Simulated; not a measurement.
**From PBEsol to G0W0: SbAsO3 (layers cut from the bulk crystal)**

How far does one-shot GW move the PBEsol gap of SbAsO3 (layers cut from the bulk crystal)?

Program: an electronic-structure code. Level of theory: PBEsol, then G0W0 on it, plane waves, PAW. Results are calculated unless marked as measured.

Most raw output is cut from this account.

**1. Starting point**

The cell holds 10 atoms: 2 As, 6 O and 2 Sb. Cell: a = 5.269 Å, b = 4.362 Å, c = 31.600 Å, α = 90.0°, β = 90.0°, γ = 85.9°. It derives from SbAsO3. Vacuum lies along c.

The structure was relaxed with PBEsol-D3(BJ). The runs that relaxed it are not among those shown. Spin-orbit coupling is left out unless a step names it. The Coulomb interaction is cut off across the vacuum.

**2. The PBEsol band structure**

The cheap functional maps the bands first; the places of the edges decide which points the dearer methods must see.

This step: DFT, PBEsol, plane waves, PAW; PAW set soft_1.

The input, input.yaml:

```yaml
crystal:
  lattice:
    - [5.2690735932, -0.0454339763, 0.0]
    - [0.3485253176, 4.3476423212, 0.0]
    - [0.0, 0.0, 31.6]
  atoms:
    - { symbol: As, position: [0.7388045423, 0.0364389266, 0.4339077343] }
    - { symbol: O, position: [0.823777598, 0.6308658995, 0.4359323412] }
    - { symbol: O, position: [0.0553872955, 0.0962318388, 0.4524020308] }
    - { symbol: Sb, position: [0.1809304909, 0.530873571, 0.4577152474] }
    - { symbol: O, position: [0.5621000733, 0.0798897641, 0.4826491518] }
    - { symbol: O, position: [0.0621000733, 0.5798897641, 0.5173508482] }
    - { symbol: Sb, position: [0.6809304909, 0.030873571, 0.5422847526] }
    - { symbol: O, position: [0.5553872955, 0.5962318388, 0.5475979692] }
    - { symbol: O, position: [0.323777598, 0.1308658995, 0.5640676588] }
    - { symbol: As, position: [0.2388045423, 0.5364389266, 0.5660922657] }
  periodic: [true, true, false]
kpoints:
  mp_grid: { grid: [4, 4, 1] }
  band_path:
    path: [[0, 0, 0], [0.5, 0, 0], [0.5, 0.5, 0], [0, 0.5, 0], [0, 0, 0]]
    npoints: 10
hamiltonian:
  xc: pbesol
  pseudopotentials: { kind: paw, paw: { folder: soft_1 }, xc_functional: pbe }
scf:
  occupations: { method: fermi_dirac, width: 0.02 }
  n_extra_bands: 7
output:
  eigenvalues: true
  write_density: true
  write_potential: true
  elf: true
  volumetric_format: npy
```

Launch:

```sh
dft run input.yaml --threads 4 --pin off --max-ram 17510MiB --backend cpu --events-out ev --progress --plain --runs-dir out
```

The job ended after 33 s (4 threads of Arm Neoverse V2, shared host; peak memory 1.7 GiB; 2.2 min of CPU time).

Numbers from this step:

* filled bands: 48
* gap: 3.871 eV
* valence top at: k = (0.500, 0.350, 0.000)
* conduction bottom at: k = (0.500, 0.400, 0.000)
* least direct gap: 3.893 eV
* cell height: 31.60 Å
* thickness between outer atoms: 4.177 Å
* ionisation potential (top face): 5.970 eV
* electron affinity (top face): 2.099 eV

The gap is indirect, with the least direct gap 0.02 eV higher.

Electronic bands along the path, in eV, zero at the top of the highest nominally filled band:

```
  point  band 45  band 46  band 47  band 48  band 49  band 50  band 51  band 52
      Γ    -1.01    -0.71    -0.04    -0.03     4.26     4.41     4.82     5.23
halfway    -1.02    -0.44    -0.14    -0.07     4.14     4.43     4.97     5.03
      X    -0.72    -0.72    -0.03    -0.03     4.29     4.29     4.86     4.86
halfway    -0.59    -0.40    -0.15    -0.04     4.14     4.28     4.50     4.70
      S    -0.87    -0.41    -0.29    -0.07     3.89     4.16     4.79     4.90
halfway    -0.77    -0.46    -0.24    -0.15     3.98     4.03     4.89     4.92
      Y    -0.63    -0.63    -0.19    -0.19     4.13     4.13     5.16     5.16
halfway    -0.73    -0.58    -0.23    -0.22     4.39     4.41     4.93     5.17
      Γ    -1.01    -0.71    -0.04    -0.03     4.26     4.41     4.82     5.23
```

Electrostatic potential energy in the ca plane at fractional y = 0.036, with atoms of As and O and Sb within 0.2 Å of it. With pseudopotentials it is smooth inside the atoms' cores, unlike the true potential.

Values in eV, 8 rows by 16 columns, each cell a mean:
```
  0   0   0   0   0   0  -1  -9 -21  -5  -3  -9  -4   0   0   0
  0   0   0   0   0   0  -1 -14 -10  -8 -11 -37 -18  -1   0   0
  0   0   0   0   0   0  -1 -13 -12 -24 -22 -41 -27  -2   0   0
  0   0   0   0   0   0   0  -7 -12 -34 -22 -33 -16  -1   0   0
  0   0   0   0   0   0   0  -1  -1  -7  -3  -9 -18   0   0   0
  0   0   0   0   0   0   0   0   0   0   1  -6 -26   0   0   0
  0   0   0   0   0   0   0   0 -13  -5   1   0  -2   1   0   0
  0   0   0   0   0   0   0  -1 -32 -14   0   0   0   0   0   0
```
Columns run along c (16.0 Å, from fractional 0.18 to 0.69 of the cell; values clipped at the 3rd and 97th percentile), rows up along a (5.3 Å). Atoms in or near the plane, at fractional coordinates: As at (0.43, 0.74), O at (0.48, 0.56), Sb at (0.54, 0.68).

ELF in the ca plane at fractional y = 0.036, with atoms of As and O and Sb within 0.2 Å of it. It is the smooth field of the valence electrons, not physical close to the nuclei.

Values, 8 rows by 16 columns, each cell a mean:
```
0.00 0.04 0.27 0.39 0.63 0.28 0.25 0.66 0.59 0.11 0.00 0.00 0.00 0.00 0.00 0.00
0.01 0.24 0.78 0.51 0.26 0.24 0.32 0.33 0.74 0.39 0.01 0.00 0.00 0.00 0.00 0.00
0.02 0.41 0.92 0.67 0.39 0.71 0.36 0.08 0.47 0.19 0.00 0.00 0.00 0.00 0.00 0.00
0.01 0.31 0.85 0.82 0.47 0.69 0.45 0.22 0.29 0.08 0.01 0.00 0.00 0.00 0.00 0.00
0.00 0.05 0.24 0.25 0.19 0.71 0.25 0.53 0.71 0.29 0.02 0.00 0.00 0.00 0.00 0.00
0.00 0.00 0.01 0.07 0.17 0.10 0.07 0.72 0.82 0.32 0.01 0.00 0.00 0.00 0.00 0.00
0.00 0.00 0.02 0.43 0.77 0.40 0.02 0.42 0.54 0.11 0.00 0.00 0.00 0.00 0.00 0.00
0.00 0.00 0.03 0.45 0.73 0.60 0.03 0.09 0.06 0.01 0.00 0.00 0.00 0.00 0.00 0.00
```
Columns run along c (16.0 Å, from fractional 0.31 to 0.82 of the cell), rows up along a (5.3 Å). Atoms in or near the plane, at fractional coordinates: As at (0.43, 0.74), O at (0.48, 0.56), Sb at (0.54, 0.68).

**3. One-shot GW**

G0W0 replaces the xc potential by the self-energy, built once from these orbitals. Only a window of levels is corrected, while the sums run over the empty bands that the input names. This step takes PAW set soft_1 files.

This step: G0W0 on PBEsol, plane waves, PAW; PAW set soft_1.

input.yaml, the sections that differ from step 2:

```yaml
kpoints:
  mp_grid: { grid: [2, 4, 1] }
scf:
  occupations: { method: fixed }
  convergence: { dr2_threshold: 1.0e-10 }
gw:
  n_empty_bands: 581
  ecut_chi: 50.0
  qp_bands: [v3, c3]
  qp_kpoints: band_edges
  screening: { model: contour_deformation }
# crystal, hamiltonian: as in step 2
# output: removed
```

It took 6.4 min on 4 threads; peak memory 9.9 GiB.

This step gave:

```yaml
bands_summed: 629
plane_waves_in_the_screening_matrix: 577
q_points_in_the_mesh: 8
g0w0_gap_on_the_mesh: 5.884 eV
k_of_the_valence_top: -0.5, 0, 0
k_of_the_conduction_bottom: -0.5, -0.5, 0
starting_gap_on_the_mesh: 3.921 eV
z_at_the_valence_top: 0.7744
z_at_the_conduction_bottom: 0.8108
least_direct_g0w0_gap_on_the_computed_points: 5.930 eV
```

The gap on the mesh goes from 3.92 eV to 5.88 eV, a correction of +1.96 eV. Between the two edge states, bare exchange in place of the xc potential would open the gap by 7.77 eV, and correlation takes back 5.81 eV. The start differs from the 3.87 eV found before because this mesh misses an edge.

Limits: finite bands, cutoff and mesh; coarse mesh for a sheet; no spin-orbit coupling. v1 is the top filled band, c1 the lowest empty one. Levels before and after the correction, in eV, zero at the valence-band top of each column:

```
           conduction bottom  valence top
Kohn-Sham               3.92         0.00
     G0W0               5.88         0.00
```

```
                      level  occupation  energy (eV)
Kohn-Sham     (-0.5 0 0) v3           2       -0.693
Kohn-Sham  (-0.5 0 0) v2-v1           2        0.000
Kohn-Sham  (-0.5 0 0) c1-c2           0        4.316
Kohn-Sham     (-0.5 0 0) c3           0        4.882
Kohn-Sham  (-0.5 -0.5 0) v3           2       -0.383
Kohn-Sham  (-0.5 -0.5 0) v2           2       -0.264
Kohn-Sham  (-0.5 -0.5 0) v1           2       -0.045
Kohn-Sham  (-0.5 -0.5 0) c1           0        3.921
Kohn-Sham  (-0.5 -0.5 0) c2           0        4.184
Kohn-Sham  (-0.5 -0.5 0) c3           0        4.815
     G0W0     (-0.5 0 0) v3           2       -0.792
     G0W0  (-0.5 0 0) v2-v1           2        0.000
     G0W0  (-0.5 0 0) c1-c2           0        6.326
     G0W0     (-0.5 0 0) c3           0        6.853
     G0W0  (-0.5 -0.5 0) v3           2       -0.514
     G0W0  (-0.5 -0.5 0) v2           2       -0.313
     G0W0  (-0.5 -0.5 0) v1           2       -0.046
     G0W0  (-0.5 -0.5 0) c1           0        5.884
     G0W0  (-0.5 -0.5 0) c2           0        6.138
     G0W0  (-0.5 -0.5 0) c3           0        6.944
```

The parts of the quasiparticle energy at the two band edges (eV; QP = start + Σx + Σc − Vxc):

```
 run               edge  start      Σx     Σc     Vxc     Z     QP
G0W0        valence top  -6.00  -22.31   2.93  -18.69  0.77  -6.68
G0W0  conduction bottom  -2.07  -10.02  -2.87  -14.17  0.81  -0.80
```

The mesh misses an edge: the PBEsol gap is 3.92 eV on it and 3.87 eV over path and its own mesh together. Taking the shift of +1.96 eV as rigid gives 5.83 eV for the zone.

**4. Spin-orbit coupling**

Spin-orbit coupling can split or shift the edges; a non-collinear run measures by how much.

This step: DFT, PBEsol with spin-orbit coupling, plane waves, PAW; PAW set soft_1.

input.yaml, as its differences from that of step 3:

```diff
@@ -18,14 +18,22 @@
 kpoints:
-  mp_grid: { grid: [2, 4, 1] }
+  mp_grid: { grid: [4, 4, 1] }
+  band_path:
+    path:
+      - [0.0, 0.0, 0.0]
+      - [0.5, 0.0, 0.0]
+      - [0.5, 0.5, 0.0]
+      - [0.0, 0.5, 0.0]
+      - [0.5, 0.35, 0.0]
+      - [0.5, 0.4, 0.0]
+    npoints: 1
 hamiltonian:
   xc: pbesol
-  pseudopotentials: { kind: paw, paw: { folder: soft_1 }, xc_functional: pbe }
+  pseudopotentials: { kind: paw_fr, paw: { folder: soft_1 }, xc_functional: pbe }
 scf:
   occupations: { method: fixed }
-  convergence: { dr2_threshold: 1.0e-10 }
-gw:
-  n_empty_bands: 581
-  ecut_chi: 50.0
-  qp_bands: [v3, c3]
-  qp_kpoints: band_edges
-  screening: { model: contour_deformation }
+  n_extra_bands: 14
+magnetization:
+  noncollinear: true
+  spin_orbit: true
+output:
+  eigenvalues: true
```

Elapsed: 2.2 min, on 4 threads; peak memory 5.4 GiB; 8.9 min of CPU time.

Numbers from this step:

* gap: 3.793 eV
* valence top at: k = (0.500, 0.350, 0.000)
* conduction bottom at: k = (0.500, 0.400, 0.000)
* least direct gap: 3.812 eV
* cell height: 31.60 Å
* thickness between outer atoms: 4.177 Å
* ionisation potential (top face): 5.967 eV
* electron affinity (top face): 2.175 eV

The gap stands −0.08 eV against PBEsol.

With spin-orbit coupling the PBEsol gap goes from 3.871 eV to 3.793 eV, a change of −0.079 eV, read at the same corners and edge points and on the mesh. Added to the G0W0 gap, 5.834 eV (5.884 eV on the mesh, less 0.050 eV for edges off it), it gives 5.755 eV.

**5. What came out**

- PBEsol gap: 3.87 eV, indirect (only 22 meV under the direct gap)
- G0W0 gap on the mesh: 5.88 eV, from k = (-0.500, 0.000, 0.000) to k = (-0.500, -0.500, 0.000)
- G0W0 gap over the zone (rigid shift): 5.83 eV
- with the spin-orbit change: 5.76 eV
- GW settings: 2×4×1 mesh, 581 empty bands, screening to 50 eV, PAW set soft_1 files
- known limits: not at the basis limit; coarse mesh for a sheet

In words: G0W0 changes the gap by +1.96 eV, from 3.92 eV to 5.88 eV on the mesh: the valence edge shifts by −0.68 eV and the conduction edge by +1.28 eV on the run's own scale; in a sheet such absolute shifts are far from their band limit. Z is 0.77 and 0.81 at the edges, as usual for well-defined quasiparticles. The GW step took 6.4 min, about 12 times the 33 s of the PBEsol step. The run is at finite bands, cutoff and mesh; with a second rung (291 bands and 28 eV gave 6.02 eV, 629 bands and 50 eV 5.88 eV), a line in one over the bands estimates the limit at 5.77 eV on this mesh. Mesh or cutoff lie under what a gap needs, so these runs test behaviour and cost; their gaps are not to be quoted. The mesh in the plane is coarse for a sheet; gap and any exciton binding can still move on denser ones.

[Paths, hosts, dates, memory and timing lines, banners, echoed tables and standing remarks are left out of the program output.]

[Logs are printed without paths, hosts, clocks, repeated set-up lines and the standing remarks that a program may print on its own settings, such as how far it seeks lower states.]

[Runs of the session that timed out or met a known fault of the program may be left out.]

[Cells called generated may have been cut or substituted from an entry of the Crystallography Open Database or the Materials Project.]

[Hosts, paths, dates, database ids (printed as entryN), source tags and the programs' standing remarks are cut or masked in the printed files.]
